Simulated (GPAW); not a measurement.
# K: what the settings do to the optical spectrum, part 2 of 2

Aim: to see which settings the spectrum of K depends on, and what each costs. The cell comes from an older database entry, whose edges can differ from later determinations, mostly by under a per cent.

GPAW 26.7.0; DFT, PBE, plane-wave PAW (GPAW data sets), scalar-relativistic, RPA, optical limit.

So far. Step 7 (ALDA kernel): The centre of weight of the strongest loss peak goes from 3.71 to 3.64 eV, at about the same cost with the bands' step included (this step alone took 29 s, against 29 s). Step 8 (Carrier damping, 0.4 eV): The conductivity's main peak above 1 eV stays at 18.9 eV and the centre of weight of the strongest loss peak goes from 3.71 to 3.73 eV, at about the same cost with the bands' step included (this step alone took 29 s, against 29 s).

The database entry behind the starting cell lists a temperature near 5 K, so it need not match the best structure at ambient conditions.

## (9) Coarser mesh, 8×8×8

A change of the response mesh tests the sum over the zone.

This step: DFT, PBE, plane-wave PAW (GPAW data sets), scalar-relativistic, bands at fixed density (GPAW 26.7.0).

Contents of nscf.py:

```python
from ase.dft.bandgap import bandgap
from gpaw import GPAW, FermiDirac

calc = GPAW('gs.gpw').fixed_density(kpts={'size': (8, 8, 8), 'gamma': True}, nbands=46, convergence={'bands': 40},
                                    occupations=FermiDirac(0.05), txt='nscf.txt')
print('gap (eV)', bandgap(calc, output=None)[0])
print('direct gap (eV)', bandgap(calc, direct=True, output=None)[0])
print('top band over the Fermi level (eV)', min(calc.get_eigenvalues(kpt=k)[39] for k in range(len(calc.get_ibz_k_points()))) - calc.get_fermi_level())
calc.write('full.gpw', mode='all')
```

Run with:

```sh
OMP_NUM_THREADS=1 python nscf.py
```

Numbers of over 12 decimals in the logs are rounded to 6 here.

The log of the run:

```text
Diagonalizing LCAO Hamiltonian
Converting LCAO to pw mode
convergence criteria:
- Maximum integral of absolute [eigenst]ate change: 4e-08 eV^2 / valence electron
maximum number of iterations: 150

SCF iterations
|iter     |      energy | eigst |  dens |
|iter:   1||             | +4.06 |       |
|iter:   2||             | +2.74 |       |
|iter:   3||             | +1.59 |       |
[...]
|iter:  11||             | -6.55 |       |
|iter:  12||             | -7.22 |       |
|iter:  13||             | -7.70c|       |
SCF steps: 13
  __  _  _
 | _ |_)|_||  |
 |__||  | ||/\| - 26.7.0

Versions:
  Python: 3.12.14
  ASE:    3.29.0
  Numpy:  2.5.5
  Scipy:  1.18.1
  Libxc:  7.0.0

Input parameters:
  mode=PW(ecut=500.0),
  convergence={'bands': 40},
  gpts=array([24, 24, 24]),
  kpts=MonkhorstPack(size=(8, 8, 8), gamma=True),
  maxiter=150,
  nbands=46,
  occupations=Occupations(name='fermi-dirac', width=0.05, fixmagmom=False),
  parallel={},
  xc=XC(name='PBE')

--- standard output ---
gap (eV) 0.0
direct gap (eV) 0.0
top band over the Fermi level (eV) 28.271201
```

It took 53 s on 1 thread of Arm Neoverse V1, shared host; peak memory 0.18 GiB.

## (10) Dielectric function on the coarser mesh, 8×8×8

This step: DFT, PBE, plane-wave PAW (GPAW data sets), scalar-relativistic, RPA, optical limit (GPAW 26.7.0).

Contents of df.py:

```python
from gpaw.response.df import DielectricFunction

df = DielectricFunction('full.gpw', frequencies={'type': 'nonlinear', 'domega0': 0.03, 'omega2': 8},
                        ecut=30,
                        eta=0.2,
                        nbands=40,
                        rate=0.03,
                        txt='df.txt')
for direction in ['x']:
    df.get_dielectric_function(xc='RPA', direction=direction, filename=f'df_{direction}.csv')
```

Run with:

```sh
OMP_NUM_THREADS=1 python df.py
```

The log of the run:

```text
Using integrator: PointIntegrator
NonLinearFrequencyDescriptor(from 0.000 to 64.253 eV, 496 points)
Nonperiodic BCs:  [False False False]
Using integrator: PointIntegrator
NonLinearFrequencyDescriptor(from 0.000 to 64.253 eV, 496 points)
Nonperiodic BCs:  [False False False]
Using integrator: PointIntegrator

Calculating chi0 body with:
    Ground state adapter containing:
    Number of spins: 1
    Number of kpoints: 512
    Number of irreducible kpoints: 29
    Number of completely occupied states: 4
    Number of partially occupied states: 6

[...]
Integral kind: spectral function wings

Calculating drude chi0 with:
    Number of frequency points:496
    Plasma frequency decay rate: 0.03 eV

    Ground state adapter containing:
    Number of spins: 1
    Number of kpoints: 512
    Number of irreducible kpoints: 29
    Number of completely occupied states: 4
    Number of partially occupied states: 6

Symmetries of q_c:
    Direct symmetries (Uq -> q): 48
    Indirect symmetries (TUq -> q): 0
In total 48 allowed symmetries.

29 groups of equivalent kpoints. 94.3359375% reduction.

Integral kind: intraband
Plasma frequency:
[[4.89-0.j 0.  +0.j 0.  +0.j]
 [0.  +0.j 4.89-0.j 0.  -0.j]
 [0.  +0.j 0.  -0.j 4.89-0.j]]
```

Wall time 7.3 s (1 thread); peak memory 0.18 GiB.

Numbers from this step:

| Property | Result |
| --- | --- |
| centre of weight of the strongest loss peak in the window | 4.298 eV |

The sum runs over mesh points 0.21 Å⁻¹ apart with no interpolation, so peaks are partly noise of the mesh, and the Drude plasma energy, a sum over the Fermi surface, isn't converged.

The runs together. Table of Im ε by photon energy; read off at these points:

```csv
photon energy (eV),base run,"dielectric function on the coarser mesh, 8×8×8"
0.5,8.33,11.5
1.0,1.10,1.50
1.5,0.404,0.474
2.0,0.246,0.318
2.5,0.162,0.175
3.0,0.115,0.125
3.5,0.0899,0.0953
4.0,0.0820,0.0780
4.5,0.0943,0.115
5.0,0.141,0.114
5.5,0.149,0.131
6.0,0.177,0.204
6.5,0.203,0.201
7.0,0.218,0.198
7.5,0.191,0.204
8.0,0.166,0.146
8.5,0.121,0.115
9.0,0.0877,0.0947
9.5,0.0682,0.0562
10.0,0.0455,0.0532
10.5,0.0360,0.0376
11.0,0.0271,0.0203
11.5,0.0350,0.0308
12.0,0.0291,0.0307
12.5,0.0245,0.0320
13.0,0.0164,0.0145
13.5,0.0201,0.0165
14.0,0.0209,0.0220
14.5,0.0219,0.0228
15.0,0.0247,0.0264
15.5,0.0504,0.0577
16.0,0.104,0.0996
16.5,0.111,0.115
17.0,0.131,0.126
17.5,0.142,0.148
18.0,0.147,0.149
18.5,0.168,0.171
19.0,0.193,0.192
19.5,0.164,0.156
```

The centre of weight of the strongest loss peak goes from 3.71 to 4.30 eV, in 21 % of the base run's time with the bands' step included (this step alone took 7.3 s, against 29 s).

## (11) Cost and result

Missteps, static runs and runs along another axis are left out of this table.

Times include the step that made the bands; memory is that of the last step alone.

Times are for 1 thread of Arm Neoverse V1, shared host. The runs compared:

```csv
no.,run,centre of weight of the strongest loss peak in the window (eV),time,memory (GiB)
1,"dielectric function, RPA",3.714,4.8 min,0.2
2,"local-field cutoff, 130 eV",3.761,5.1 min,1.3
3,ALDA kernel,3.643,4.8 min,0.34
4,"carrier damping, 0.4 eV",3.729,4.8 min,0.2
5,"dielectric function on the coarser mesh, 8×8×8 (k not converged)",4.298,60 s,0.18
```

## (12) Outcome

```yaml
main_peak_of_the_optical_conductivity_above_1_ev_first_axis: 18.9 eV
centre_of_weight_of_the_strongest_loss_peak_in_the_window_first_axis: 3.71 eV
```

In words: The centre of weight of the loss peak, missteps apart, moves most in “dielectric function on the coarser mesh, 8×8×8” (+16 %), “ALDA kernel” (-2 %) and “local-field cutoff, 130 eV” (+1 %). It changes by under 1 % in “carrier damping, 0.4 eV”. The carriers' damping of 0.03 eV is typed, not computed; it shapes the response at the lowest energies. The sum runs over mesh points, so small or evenly spaced maxima can still be ripples of the mesh. GPAW's carrier term has the form −ωp²/(ω + i·rate)², which damps like twice the rate and fails at low energy, so the curves leave the lowest energies out.

[Machine, clock and banner lines and Python warnings are left out of the logs.]

[Logs are printed without paths, hosts, clocks, repeated set-up lines and the standing remarks that a program may print on its own settings, such as how far it seeks lower states.]

[Hosts, paths, dates, database ids (printed as entryN), source tags and the programs' standing remarks are cut or masked in the printed files.]
